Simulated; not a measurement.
# AlN (F-43m): La_Al, q = 0

Wanted: the geometry of La_Al at charge 0 in AlN (F-43m), and the states that it brings. We take a cell of 54 host atoms with 1 Al taken out and 1 La put in.

Program: an electronic-structure code. Level of theory: plane-wave PAW DFT, r2SCAN; relaxation and single points of a defect supercell. Results are calculated unless marked as measured.

**1. Starting point**

The cell holds 54 atoms: 26 Al, 27 N and 1 La. Its edges and angles: a = 9.269 Å, b = 9.269 Å, c = 9.269 Å, α = 60.0°, β = 60.0°, γ = 60.0°. It derives from AlN (space group F-43m). Nearest the centre at fractional (0.333, 0.667, 0.667): La35 at 0.00 Å, N34 at 1.89 Å, N30 at 1.89 Å, N18 at 1.89 Å, N36 at 1.89 Å, Al23 at 3.09 Å, Al31 at 3.09 Å, Al5 at 3.09 Å.

As a file:

```xyz
54
Lattice="0.0000 6.5542 6.5542 6.5542 0.0000 6.5542 6.5542 6.5542 0.0000" Properties=species:S:1:pos:R:3 pbc="T T T"
Al    0.0000    0.0000    0.0000
N     1.0924    1.0924    1.0924
Al    2.1847    2.1847    0.0000
N     3.2771    3.2771    1.0924
Al    4.3695    4.3695    0.0000
N     5.4618    5.4618    1.0924
Al    2.1847    0.0000    2.1847
N     3.2771    1.0924    3.2771
Al    4.3695    2.1847    2.1847
N     5.4618    3.2771    3.2771
Al    6.5542    4.3695    2.1847
N     7.6466    5.4618    3.2771
Al    4.3695    0.0000    4.3695
N     5.4618    1.0924    5.4618
Al    6.5542    2.1847    4.3695
N     7.6466    3.2771    5.4618
Al    8.7389    4.3695    4.3695
N     9.8313    5.4618    5.4618
Al    0.0000    2.1847    2.1847
N     1.0924    3.2771    3.2771
Al    2.1847    4.3695    2.1847
N     3.2771    5.4618    3.2771
Al    4.3695    6.5542    2.1847
N     5.4618    7.6466    3.2771
Al    2.1847    2.1847    4.3695
N     3.2771    3.2771    5.4618
Al    4.3695    4.3695    4.3695
N     5.4618    5.4618    5.4618
Al    6.5542    6.5542    4.3695
N     7.6466    7.6466    5.4618
Al    4.3695    2.1847    6.5542
N     5.4618    3.2771    7.6466
Al    6.5542    4.3695    6.5542
N     7.6466    5.4618    7.6466
La    8.7389    6.5542    6.5542
N     9.8313    7.6466    7.6466
Al    0.0000    4.3695    4.3695
N     1.0924    5.4618    5.4618
Al    2.1847    6.5542    4.3695
N     3.2771    7.6466    5.4618
Al    4.3695    8.7389    4.3695
N     5.4618    9.8313    5.4618
Al    2.1847    4.3695    6.5542
N     3.2771    5.4618    7.6466
Al    4.3695    6.5542    6.5542
N     5.4618    7.6466    7.6466
Al    6.5542    8.7389    6.5542
N     7.6466    9.8313    7.6466
Al    4.3695    4.3695    8.7389
N     5.4618    5.4618    9.8313
Al    6.5542    6.5542    8.7389
N     7.6466    7.6466    9.8313
Al    8.7389    8.7389    8.7389
N     9.8313    9.8313    9.8313
```

The host's dielectric constants go in as inputs: 4.64 for the electrons alone, 8.51 with the ions, computed on the host (DFPT, PBEsol, on the r2SCAN cell), and a cell off the functional's own equilibrium shifts the ionic part.

The cell's shortest repeat is 9.3 Å.

**2. Relaxing the atoms, r2SCAN**

Each atom starts 0.05 Å or so off its site in a random direction: a symmetric start keeps its symmetry, and would miss off-centre moves and Jahn–Teller distortions. Forces are taken at one point at (¼, ¼, ¼).

q0.relax/input.yaml

```yaml
crystal:
  lattice:
    - [0.0, 2.18472995, 2.18472995]
    - [2.18472995, 0.0, 2.18472995]
    - [2.18472995, 2.18472995, 0.0]
  atoms:
    - { symbol: Al, position: [0.0, 0.0, 0.0] }
    - { symbol: "N", position: [0.25, 0.25, 0.25] }
  supercell: [3, 3, 3]
  defects: [{ substitution: { at: 34, symbol: La } }]
basis:
  ecutwfc: 500
  xc_grid: 2
hamiltonian:
  xc: r2scan
  pseudopotentials: { kind: paw, paw: { folder: soft_1 } }
kpoints:
  mp_grid: { grid: [1, 1, 1], shift: [0.25, 0.25, 0.25] }
scf:
  occupations: { method: fixed }
  max_iter: 100
output:
  forces: true
  charged_corrections: { epsilon: 4.64, static_epsilon: 8.51 }
relax:
  f_tol: 0.02
  max_steps: 80
  random_displacement: { amplitude: 0.05, seed: 265 }
checkpoint:
  write: "../q0.relax.run"
  compress: false
  write_wavefunctions: true
  write_every: 100000
```

On the command line:

```
$ dft run input.yaml --threads 4 --pin off --max-ram 7536MiB --backend cpu --events-out ev --progress --plain --runs-dir out
```

Numbers of over 12 decimals in the logs are rounded to 6 here.

The log of the run:

```text
[... repeated set-up lines and file paths are left out, and long positions are rounded to six places ...]
Engine: dft, x86_64-unknown-linux-gnu
Pseudopotentials: kind: paw
Pseudopotential: Al, paw, valence charge 3, recommended cutoff 500 eV (meta_gga), soft_1/Al.paw
Pseudopotential: N, paw, valence charge 5, recommended cutoff 500 eV (meta_gga), soft_1/N.paw
Pseudopotential: La, paw, valence charge 11, recommended cutoff 500 eV (meta_gga), soft_1/La.paw
Functional definition: r2SCAN
  parameter k0 = 0.174
  parameter k1 = 0.065
  parameter a1 = 4.9479
  exchange = r2scan_x(k0 = k0, k1 = k1, a1 = a1)
  correlation = r2scan_c
Crystal: 54 atoms, lattice volume = 563.102 Å³
Basis set: ecut = 500 eV, 14331 PW (Γ), exchange–correlation on 144×144×144 points (8 copies of the dense FFT grid, shifted against one another)
Bands: 166, of which v1, the nominal top of the filled ones, is band 112 counted from 1 (111 counted from 0)
Symmetry: 1 space group operations
k-points: 1
Non-local potential: Al, projectors of the file, l = 0: 2, l = 1: 2, l = 2: 1
Non-local potential: N, projectors of the file, l = 0: 2, l = 1: 2, l = 2: 1
Non-local potential: La, projectors of the file, l = 0: 3, l = 1: 2, l = 2: 2, l = 3: 3
PAW form: soft (Blöchl's): semilocal exchange-correlation on the pseudo side does not see the compensation charge
PAW frozen core: Al, regenerated for the run's functional (the file was generated under x = pbe(κ = 0.804, μ = 0.219515), c = pbe(β = 0.066725))
PAW frozen core: N, regenerated for the run's functional (the file was generated under x = pbe(κ = 0.804, μ = 0.219515), c = pbe(β = 0.066725))
PAW frozen core: La, regenerated for the run's functional (the file was generated under x = pbe(κ = 0.804, μ = 0.219515), c = pbe(β = 0.066725))
PAW one-centre angular grid: Al, 302 points (default); XC on 160 Gauss nodes
PAW one-centre angular grid: N, 302 points (default); XC on 160 Gauss nodes
PAW one-centre angular grid: La, 974 points (default); XC on 160 Gauss nodes
Initial density: superposition of atomic densities (chi_scale 0.1, normalization cell, long waves kept (reshape's long-wave potential 0.15 eV rms))
Initial wavefunctions: pseudopotential atomic-orbital guess
Functional: x = r2scan, c = r2scan; τ floored in thin density (d = 2e-4 eV/Å³)
SCF iter   1: F=—  HF=-30814.385291 eV  |F-HF|=—  |Δ(HF+E_count)|=         —  Δρ=1.39e-1  dr2=1.55e2  dr2_τ=1.58e1  ethr=3.10e-3  ⟨swp⟩=5.0  Hψ=546  notcnv=0  defer=47
preconditioner: auto → Resta (q_TF=auto, 2.340 Å⁻¹)  ε∞=3.7  [insulator: Δε(μ)=2.785 eV  Ē_g=14.266 eV  n_scr=112 (ndim 8)  ℏωp=23.3 eV  f_vac=0.000  ε∞_Penn≈3.7]
SCF iter   2: F=—  HF=-30775.145905 eV  |F-HF|=—  |Δ(HF+E_count)|=    3.92e1  Δρ=4.98e-2  dr2=1.40e1  dr2_τ=2.55e0  ethr=3.10e-3  ⟨swp⟩=4.0  Hψ=342  notcnv=0  defer=50
SCF iter   3: F=—  HF=-30776.684002 eV  |F-HF|=—  |Δ(HF+E_count)|=    1.54e0  Δρ=2.41e-2  dr2=2.21e0  dr2_τ=1.38e-1  ethr=3.10e-3  ⟨swp⟩=4.0  Hψ=294  notcnv=0  defer=51
SCF iter   4: F=—  HF=-30776.982466 eV  |F-HF|=—  |Δ(HF+E_count)|=   2.98e-1  Δρ=6.84e-3  dr2=2.69e-1  dr2_τ=5.25e-2  ethr=9.85e-4  ⟨swp⟩=3.0  Hψ=290  notcnv=0  defer=50
SCF iter   5: F=—  HF=-30776.939403 eV  |F-HF|=—  |Δ(HF+E_count)|=   4.31e-2  Δρ=1.43e-3  dr2=8.67e-3  dr2_τ=1.47e-3  ethr=1.20e-4  ⟨swp⟩=3.0  Hψ=231  notcnv=0  defer=52
SCF iter   6: F=—  HF=-30776.942086 eV  |F-HF|=—  |Δ(HF+E_count)|=   2.68e-3  Δρ=4.43e-4  dr2=9.47e-4  dr2_τ=1.37e-4  ethr=3.87e-6  ⟨swp⟩=2.0  Hψ=287  notcnv=0  defer=52
SCF iter   7: F=—  HF=-30776.942383 eV  |F-HF|=—  |Δ(HF+E_count)|=   2.96e-4  Δρ=1.14e-4  dr2=7.21e-5  dr2_τ=6.88e-6  ethr=4.23e-7  ⟨swp⟩=2.0  Hψ=230  notcnv=0  defer=52
SCF iter   8: F=-30776.942390 eV  HF=-30776.942393 eV  |F-HF|=3.89e-6  |Δ(HF+E_count)|=   1.08e-5  Δρ=3.87e-5  dr2=7.49e-6  dr2_τ=1.29e-6  ethr=4.46e-9  ⟨swp⟩=4.0  Hψ=506  notcnv=0
SCF 1 converged in 8 iterations: F = -30776.942390 eV  dr2 = 7.49e-6
  greatest PAW one-centre occupation: 0.959 electrons in one spin orbital (limit 2), on the La atom at site 34 (counted from 0), in its partial waves of l = 0
relax step   1: F+E_penalty+E_count = -30776.94238953 eV  Δ(F+E_penalty+E_count) = +0.000e0 eV  max|allowed force component| = 8.439e0 eV/Å  Δτ_max = 0.0000 Å  (8 SCF iters, dr2 threshold 1.00e-5 eV, accepted)
[... the SCF cycles and remarks between the steps are left out from here to the last step ...]
relax step   2: F+E_penalty+E_count = -30783.96331761 eV  Δ(F+E_penalty+E_count) = -7.021e0 eV  max|allowed force component| = 3.296e0 eV/Å  Δτ_max = 0.1964 Å  (6 SCF iters, dr2 threshold 1.00e-4 eV, accepted)
relax step   3: F+E_penalty+E_count = -30785.96255165 eV  Δ(F+E_penalty+E_count) = -1.999e0 eV  max|allowed force component| = 4.598e-1 eV/Å  Δτ_max = 0.2000 Å  (6 SCF iters, dr2 threshold 1.00e-4 eV, accepted)
relax step   4: F+E_penalty+E_count = -30786.00321325 eV  Δ(F+E_penalty+E_count) = -4.066e-2 eV  max|allowed force component| = 7.951e-2 eV/Å  Δτ_max = 0.0390 Å  (5 SCF iters, dr2 threshold 1.32e-5 eV, accepted)
relax step   5: F+E_penalty+E_count = -30786.00636960 eV  Δ(F+E_penalty+E_count) = -3.156e-3 eV  max|allowed force component| = 4.661e-2 eV/Å  Δτ_max = 0.0092 Å  (6 SCF iters, accepted)
SCF iter   1: F=—  HF=-30786.007018 eV  |F-HF|=—  |Δ(HF+E_count)|=         —  Δρ=6.04e-4  dr2=2.08e-3  dr2_τ=4.82e-3  ethr=6.69e-6  ⟨swp⟩=5.0  Hψ=335  notcnv=0  defer=52
SCF iter   2: F=—  HF=-30786.007400 eV  |F-HF|=—  |Δ(HF+E_count)|=   3.81e-4  Δρ=3.18e-4  dr2=4.50e-4  dr2_τ=2.23e-5  ethr=9.28e-7  ⟨swp⟩=2.0  Hψ=288  notcnv=0  defer=52
SCF iter   3: F=—  HF=-30786.007346 eV  |F-HF|=—  |Δ(HF+E_count)|=   5.43e-5  Δρ=9.63e-5  dr2=5.02e-5  dr2_τ=8.99e-6  ethr=2.01e-7  ⟨swp⟩=2.0  Hψ=226  notcnv=0  defer=50
SCF iter   4: F=—  HF=-30786.007106 eV  |F-HF|=—  |Δ(HF+E_count)|=   2.40e-4  Δρ=2.36e-5  dr2=2.03e-6  dr2_τ=1.71e-7  ethr=2.24e-8  ⟨swp⟩=2.0  Hψ=226  notcnv=0  defer=50
SCF iter   5: F=—  HF=-30786.007107 eV  |F-HF|=—  |Δ(HF+E_count)|=   1.16e-6  Δρ=5.89e-6  dr2=1.77e-7  dr2_τ=3.30e-8  ethr=9.04e-10  ⟨swp⟩=2.0  Hψ=228  notcnv=0  defer=50
SCF iter   6: F=-30786.007107 eV  HF=-30786.007107 eV  |F-HF|=5.11e-9  |Δ(HF+E_count)|=   9.80e-9  Δρ=1.71e-6  dr2=1.45e-8  dr2_τ=2.13e-9  ethr=4.46e-11  ⟨swp⟩=4.0  Hψ=506  notcnv=0
SCF 6 converged in 6 iterations: F = -30786.007107 eV  dr2 = 1.45e-8
relax step   6: F+E_penalty+E_count = -30786.00710694 eV  Δ(F+E_penalty+E_count) = -7.373e-4 eV  max|allowed force component| = 1.685e-2 eV/Å  Δτ_max = 0.0109 Å  (6 SCF iters, accepted)
NSCF: frozen V_eff on 1 k-points
the band table was solved once a step of the walk had ended and its energy, with any forces and stress, was formed, with the checks that follow a solve (972 applications of the Hamiltonian). They found nothing against the state; [...]
iter 1 solved again at ethr=6.49e-12 eV; its pass at ethr=3.10e-3 eV (dr2=1.45e-8 eV) is discarded
SCF iter   1: F=—  HF=-30786.007107 eV  |F-HF|=—  |Δ(HF+E_count)|=         —  Δρ=1.71e-6  dr2=1.45e-8  dr2_τ=2.13e-9  ethr=6.49e-12  ⟨swp⟩=1.0  Hψ=461  notcnv=0
SCF iter   2: F=-30786.007107 eV  HF=-30786.007107 eV  |F-HF|=1.06e-9  |Δ(HF+E_count)|=  2.55e-10  Δρ=6.89e-7  dr2=2.11e-9  dr2_τ=3.14e-10  ethr=6.48e-12  ⟨swp⟩=3.0  Hψ=390  notcnv=0
SCF 7 converged in 2 iterations: F = -30786.007107 eV  dr2 = 2.11e-9
NSCF: frozen V_eff on 1 k-points
the band table was solved once a step of the walk had ended and its energy, with any forces and stress, was formed, with the checks that follow a solve (627 applications of the Hamiltonian). They found nothing against the state; [...]
SCF converged after 2 iterations
Free energy (F): -30786.007107 eV
Harris-Foulkes:  -30786.007107 eV  (|F-HF|=1.06e-9)
Internal energy: -30786.007107 eV  (E = F + TS)
E sigma→0 (E₀):  -30786.007107 eV
Fermi energy:    7.983439 eV
--- Per-component energies (eV) ---
  E_band       = 362.868112
  E_kinetic    = 4463.233204
  E_local      = -5949.106284  (includes V_loc(G=0)·N_el)
  E_nonlocal   = 1256.680237
  E_hartree    = 2237.337659
  E_xc         = -2710.084237
  E_vxc        = -3322.681195  (∫ρ·V_xc dr)
  E_paw        = -21301.740584  (= ΣΔE_a)
  E_vpaw       = -736.736638  (= ΣTr[D̂ρ^β])
  E_aug_tail   = -0.000164  (compensation charges beyond the density's cutoff)
  E_vtau       = 176.803684  (kinetic-family band-sum trace: ∫τ·v_τ [+ j·A + Jᵃ·Aᵃ] dr)
  E_ewald      = -8780.034101
  E_core_change = -2.292837  (= ΣΔE_core)
  E_smearing   = -0.000000  (= −TS)
  E_closure    = 0.000000  (closes the sum)
  Σ components = -30786.007107   (vs F -30786.007107, Δ=0.00e0)
--- Forces (eV/Å), atoms counted from 1 ---
  atom   1  Al    -0.00092895     0.00293842    -0.00033686
  atom   2  N      0.00026293    -0.00432645    -0.00347490
  [... 2 atoms left out ...]
  atom   5  Al    -0.00387393     0.00804006    -0.00348434
  [... 7 atoms left out ...]
  atom  13  Al    -0.00836417    -0.00354815     0.00777990
  [... 4 atoms left out ...]
  atom  18  N      0.00828385    -0.00629298    -0.00498843
  [... 4 atoms left out ...]
  atom  23  Al     0.00189982    -0.00366147    -0.00160562
  [... 6 atoms left out ...]
  atom  30  N      0.00106703     0.00379913     0.00621625
  atom  31  Al    -0.00217991    -0.00810423    -0.00242650
  [... 2 atoms left out ...]
  atom  34  N     -0.00643770    -0.00228856     0.00718297
  atom  35  La     0.01013466     0.01702015     0.00143466
  atom  36  N     -0.00412297     0.00189691    -0.00257865
  [... 16 atoms left out ...]
  atom  53  Al    -0.00209450     0.00384415     0.00540401
  [... 1 atom left out ...]
  max |Σ_I F_I| component: 5.20e-2 eV/Å
--- Band table (eV) ---
  k-point 0: bands = ["-22.5100", "-8.4789", "-8.3730", "-8.3706", [... 158 left out ...] "18.1948", "18.1960", "18.3266", "18.3272"]
--- Relaxed structure (6 steps of the walk, 6 accepted, 0 SCFs on fresh bases) ---
  F+E_penalty+E_count = -30786.00710694 eV   max|allowed force component| = 1.685e-2 eV/Å
  atoms:
    - { symbol: Al, position: [0.001485, -0.000268, -0.000344] }
    - { symbol: N, position: [0.085336, 0.083350, 0.083296] }
    [... 2 atoms left out ...]
    - { symbol: Al, position: [-0.006707, 0.005609, 0.667994] }
    [... 7 atoms left out ...]
    - { symbol: Al, position: [-0.006729, 0.668054, 0.005610] }
    [... 4 atoms left out ...]
    - { symbol: N, position: [0.039452, 0.765614, 0.765603] }
    [... 4 atoms left out ...]
    - { symbol: Al, position: [0.336215, 0.003767, 0.667758] }
    [... 6 atoms left out ...]
    - { symbol: N, position: [0.433852, 0.371275, 0.765546] }
    - { symbol: Al, position: [0.336225, 0.667771, 0.003785] }
    [... 2 atoms left out ...]
    - { symbol: N, position: [0.433831, 0.765504, 0.371396] }
    - { symbol: La, position: [0.332511, 0.664478, 0.664485] }
    - { symbol: N, position: [0.431677, 0.763399, 0.763370] }
    [... 16 atoms left out ...]
    - { symbol: Al, position: [0.672039, 0.667827, 0.667790] }
    [... 1 atom left out ...]
```

Run time: 26 s. Hardware: 4 threads of Intel Xeon Platinum 8559C (Emerald Rapids), shared host; peak memory 1.4 GiB.

The steps of the relaxation:

```
step  energy less that of the first step (eV)  largest force component (eV/Å)
   1                                   0.0000                          8.4390
   2                                  -7.0209                          3.2964
   3                                  -9.0202                          0.4598
   4                                  -9.0608                          0.0795
   5                                  -9.0640                          0.0466
   6                                  -9.0647                          0.0169
```

The atoms that moved most (Å, from the sites as typed, ahead of the random displacement, the mean shift of all atoms taken out):

```
atom      dx      dy      dz  length
 N18   0.206  -0.195  -0.195   0.344
 N30  -0.194   0.205  -0.194   0.343
 N34  -0.193  -0.194   0.205   0.342
 N36   0.177   0.177   0.177   0.306
Al17   0.025  -0.049  -0.049   0.073
Al29  -0.048   0.025  -0.048   0.072
Al33  -0.048  -0.048   0.024   0.072
Al13   0.048  -0.017  -0.044   0.067
```

The largest force component ends at 0.0169 eV/Å, within the tolerance of 0.02 eV/Å. The energy fell by 9.06 eV, counted from the randomly displaced start.

Neighbours of La35 at the end:

```
atom  distance (Å)
 N18         2.219
 N34         2.219
 N30         2.220
 N36         2.248
Al17         3.118
Al33         3.119
Al29         3.119
 Al5         3.153
Al13         3.153
Al21         3.154
Al25         3.154
Al51         3.154
Al47         3.155
Al23         3.178
Al31         3.178
Al53         3.178
```

(Continued in part 2 of 2.)

[Logs are printed without paths, hosts, clocks, repeated set-up lines and the standing remarks that a program may print on its own settings, such as how far it seeks lower states.]

[Hosts, paths, dates, database ids (printed as entryN), source tags and the programs' standing remarks are cut or masked in the printed files.]

[A defect's name tells the site on which it was built; relaxed atoms can leave that site.]

[For some hosts the program warned that the k-mesh of the response run may be too coarse for force constants and the static dielectric constant; such warnings are not shown here.]
